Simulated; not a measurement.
# From J_ij to an ordering temperature, by hand: LiNiPO4

Given the computed couplings of LiNiPO4, work out by hand what they imply, and check the program's own numbers.

Program: an electronic-structure code. Level of theory: PBEsol with U = 6 eV on Ni d; plane-wave spin-polarised DFT, collinear, default PAW files, exchange couplings from one run's states. Results are calculated unless marked as measured.

**What experiment says.**

For LiNiPO4, orthorhombic olivine (stoichiometric floating-zone crystal), “Probing magnetic order in LiMPO4, M = Ni, Co, Fe and lithium diffusion in LixFePO4” (2011, arxiv:1108.1946) gives, by muon spin relaxation: ordering temperature (Neel temperature (paramagnetic to incommensurate AFM)) 21.76 ± 0.01 K [from a phenomenological order-parameter fit to muon precession frequencies across two …].

In doubt: warnings of the run leave room for a lower electronic state (in some of the runs), so energies may not be the lowest and differences between runs may mislead; couplings from runs with rigid moments are approximate, which bears on exchange couplings and what follows from them.

## Step 1: The starting structure

It takes space group Pnma (No. 62, orthorhombic). The conventional cell has a = 10.032 Å, b = 5.854 Å, c = 4.677 Å, α = 90.00°, β = 90.00°, γ = 90.00°. Nearest to Li lie 6 O at 2.10 to 2.15 Å. Ni has 6 O at 2.01 to 2.14 Å nearest. P has 4 O at 1.53 to 1.55 Å nearest. O has 1 P at 1.53 Å and 1 Ni at 2.08 Å and 2 Li at 2.15 Å nearest. O has 1 P at 1.55 Å and 1 Ni at 2.01 Å and 2 Li at 2.10 Å nearest. Nearest to O lie 1 P at 1.55 Å and 2 Ni at 2.05 to 2.14 Å and 1 Li at 2.14 Å. Farther neighbours and most contacts between anions are not listed.

## Step 2: The couplings

Input file input.yaml:

```yaml
crystal:
  lattice:
    - [10.0317, 0.0, 0.0]
    - [0.0, 5.8539, 0.0]
    - [0.0, 0.0, 4.6768]
  atoms:
    - { symbol: Li, position: [0.0, 0.0, 0.0] }
    - { symbol: Li, position: [0.5, 0.0, 0.5] }
    - { symbol: Li, position: [0.5, 0.5, 0.5] }
    - { symbol: Li, position: [0.0, 0.5, 0.0] }
    - { symbol: Ni, position: [0.2756, 0.25, 0.9825], spin: 1.7 }
    - { symbol: Ni, position: [0.2244, 0.75, 0.4825], spin: -1.7 }
    - { symbol: Ni, position: [0.7756, 0.25, 0.5175], spin: 1.7 }
    - { symbol: Ni, position: [0.7244, 0.75, 0.0175], spin: -1.7 }
    - { symbol: P, position: [0.0943, 0.25, 0.4167] }
    - { symbol: P, position: [0.4057, 0.75, 0.9167] }
    - { symbol: P, position: [0.5943, 0.25, 0.0833] }
    - { symbol: P, position: [0.9057, 0.75, 0.5833] }
    - { symbol: O, position: [0.1008, 0.25, 0.7427] }
    - { symbol: O, position: [0.3992, 0.75, 0.2427] }
    - { symbol: O, position: [0.6008, 0.25, 0.7573] }
    - { symbol: O, position: [0.8992, 0.75, 0.2573] }
    - { symbol: O, position: [0.4492, 0.25, 0.1978] }
    - { symbol: O, position: [0.0508, 0.75, 0.6978] }
    - { symbol: O, position: [0.9492, 0.25, 0.3022] }
    - { symbol: O, position: [0.5508, 0.75, 0.8022] }
    - { symbol: O, position: [0.1668, 0.0439, 0.2783] }
    - { symbol: O, position: [0.3332, 0.9561, 0.7783] }
    - { symbol: O, position: [0.6668, 0.4561, 0.2217] }
    - { symbol: O, position: [0.8332, 0.5439, 0.7217] }
    - { symbol: O, position: [0.8332, 0.9561, 0.7217] }
    - { symbol: O, position: [0.6668, 0.0439, 0.2217] }
    - { symbol: O, position: [0.3332, 0.5439, 0.7783] }
    - { symbol: O, position: [0.1668, 0.4561, 0.2783] }
magnetization:
  spin_polarized: true
kpoints:
  mp_grid: { grid: [4, 4, 6] }
  band_path:
    path:
      - [0.0, 0.0, 0.0]
      - [0.5, 0.0, 0.0]
      - [0.5, 0.5, 0.0]
      - [0.0, 0.0, 0.0]
      - [0.0, 0.0, 0.5]
      - [0.5, 0.5, 0.5]
      - [0.0, 0.5, 0.0]
    npoints: 11
hamiltonian:
  xc: pbesol
  hubbard:
    sites: [{ species: Ni, l: d, u_eff: 6.0, starting_ns: occupation_matrices }]
scf:
  occupations: { method: fermi_dirac, width: 0.1 }
  lower_state_search: "off"
output:
  write_bands: true
  eigenstates:
    nscf_kmesh: { grid: [4, 4, 6] }
    top_band: c150
    exchange_couplings: { magnetic: [{ species: Ni }] }
checkpoint:
  read: ground.run
```

On the command line:

```sh
> dft run input.yaml --threads 32 --pin off --max-ram 143360MiB --backend cuda --events-out ev --progress --plain --runs-dir out
```

Numbers of over 12 decimals in the logs are rounded to 6 here.

What it wrote:

```text
Warning: checkpoint.read: this deck types DFT+U occupations (hamiltonian.hubbard.sites[].starting_ns) that are not shown to be those of the saved run. The run lays them and its moments on the saved charge alone, without the saved matrices and orbitals. Where it can, it adopts starting moments for atoms that the deck gives none. It can end on another state than the saved one. A deck that types no starting_ns takes the saved state as far as its other differences allow
[...]
k-point 35 ↓: bands = ["-96.8383", "-96.8383", "-94.6317", "-94.6317", "-57.4444", "-57.4444", "-57.3509", "-57.3509", "-57.2563", "-57.2563", "-55.2228", "-55.2228", "-55.2028", "-55.2028", "-55.1562", "-55.1562", "-35.7790", "-35.7790", "-35.7790", "-35.7790", "-14.0076", "-14.0076", "-13.9833", "-13.9833", "-11.7419", "-11.7419", "-11.7247", "-11.7247", "-11.4373", "-11.4373", "-11.4193", "-11.4193", "-11.2906", [...]
Occupation matrices written to <dir>
[key lines of the parts left out:]
SCF converged after 17 iterations
```

Run time: 32 s. Hardware: 1 × NVIDIA GB200 with 32 threads of Arm Neoverse V2, shared host; peak memory 6.4 GiB.

This run about the antiferromagnetic state, at constrained moments, gave the couplings below. The convention is E = −Σ J_ij e_i·e_j over ordered pairs of unit vectors, so every pair counts twice and J > 0 favours parallel moments. The Ni atoms that carry the moments see the same couplings, so one of them stands for all; s is +1 for neighbours whose moment is parallel in this state and −1 for opposed ones.

| distance (Å) | neighbours z | s | J (meV) |
| --- | --- | --- | --- |
| 3.78 | 4 | -1 | -1 |
| 4.68 | 2 | +1 | 0.0466 |
| 5.37 | 2 | -1 | -0.677 |
| 5.47 | 2 | +1 | -0.00718 |
| 5.61 | 2 | +1 | 0.0717 |
| 5.85 | 2 | +1 | -0.668 |

Shells beyond 5.85 Å are left out: from this cut on the running sum stays, over the next shells, within 2.5 % of the sum out to 10.0 Å, so closeness to the program's value is partly built in; the exercise shows the formula.

## Step 3: Mean-field temperature

Replace the neighbours of one spin by their thermal mean, ⟨e_j⟩ = s_j m ẑ. Since each pair enters the energy twice, the spin feels E = −h e_z with h = 2 J₀ m and J₀ = Σ z s J. A classical unit vector in this field has m = L(h/k_BT), and the Langevin function starts as L(x) ≈ x/3. A solution with m ≠ 0 first appears where 2 J₀/(3 k_BT) = 1.

| distance (Å) | z × s × J | term (meV) | running J₀ (meV) | 2 J₀/3k_B (K) |
| --- | --- | --- | --- | --- |
| 3.78 | 4 × (-1) × (-1) | 4 | 4 | 30.9 |
| 4.68 | 2 × (+1) × (0.0466) | 0.0932 | 4.09 | 31.7 |
| 5.37 | 2 × (-1) × (-0.677) | 1.35 | 5.45 | 42.1 |
| 5.47 | 2 × (+1) × (-0.00718) | -0.0144 | 5.43 | 42.0 |
| 5.61 | 2 × (+1) × (0.0717) | 0.143 | 5.58 | 43.1 |
| 5.85 | 2 × (+1) × (-0.668) | -1.34 | 4.24 | 32.8 |

With k_B = 0.08617 meV/K: T = 2 × 4.240 / (3 × 0.08617) = 32.8 K. The program, summing all shells, gives 33.1 K.

## Step 4: Energies of other orders

The energy of a collinear order is −Σ z s J a spin, with the signs s of that order. Summed by program over every pair out to 10.0 Å, against the free energies of self-consistent runs at a smearing of 0.1 eV (meV a magnetic atom, above «antiferro +−+−»; q in fractions of the reciprocal vectors of the smallest cell):

| typed order | from the couplings | self-consistent | largest moment (μB) |
| --- | --- | --- | --- |
| antiferro +−−+ | 2.99 | 2.97 | 1.71 |
| ferri +++− | 5.51 | 5.21 | 1.71 |
| antiferro ++−− | 8.27 | 7.69 | 1.71 |
| ferro ++++ | 10.8 | 10.2 | 1.71 |

## Step 5: Summary of results

| Property | Result |
| --- | --- |
| J₀ from the table | 4.24 meV |
| mean-field temperature by hand | 32.8 K |
| mean-field temperature of the program | 33.1 K |

What this shows: The table gives J₀ = 4.24 meV and a mean-field temperature of 32.8 K, 0.87 % from the program's value. Summed by distance, the neighbours at 3.78 Å support the order most, with 4 meV. The negative terms, 2 of 6, work against the order and lower J₀ by 1.35 meV together. The couplings miss the energies of the other orders by up to 7 %; leaving out the last 1 Å of pairs moves the sums by under 0.01 meV. Mean field leaves out fluctuations and overshoots; the program gave no Tyablikov temperature for this state. Possible causes of the miss against experiment: the measured order is a modulated one, which this small cell cannot hold; mean field itself overshoots; the U used is a customary value (see the range over U).

To bear in mind: The temperatures are classical; the common factor (S+1)/S = 2 would raise each of them and widen every miss. In sibling runs with other settings (the kind of rotation, the Hubbard U, the functional and Hund's J; 7 of 7 at rigid moments) the mean-field temperature, where this order stays the lowest by its couplings, runs from 23.6 to 113 K. This exercise is set only for crystals whose listed pairs give the program's mean-field value within 4 %, so that agreement is no test of the method. Temperatures are for classical spins of fixed length. The cell is a database entry; whether it is the phase that this substance takes at low temperature was not checked, so the results belong to this structure alone. The program's own search for lower states was off in the run that this rests on.

Calculation against experiment:

```
                quantity  measured  mean field, by hand
ordering temperature (K)     21.76       32.8 (+50.8 %)
```

Measured values from arxiv:1108.1946 (2011).

**Verdict.** The ordering temperature is off by +50.8 %. Mean-field temperatures run high for given couplings and spin length.

[Logs and program files are shortened in this print: banners, set-up blocks, solver, clock and traceback lines can be left out without a mark of their own.]

[Logs are printed without paths, hosts, clocks, repeated set-up lines and the standing remarks that a program may print on its own settings, such as how far it seeks lower states.]

[Hosts, paths, dates, database ids (printed as entryN), source tags and the programs' standing remarks are cut or masked in the printed files.]

[Where a cell is said to come from a database of computed structures, the database is the Materials Project.]
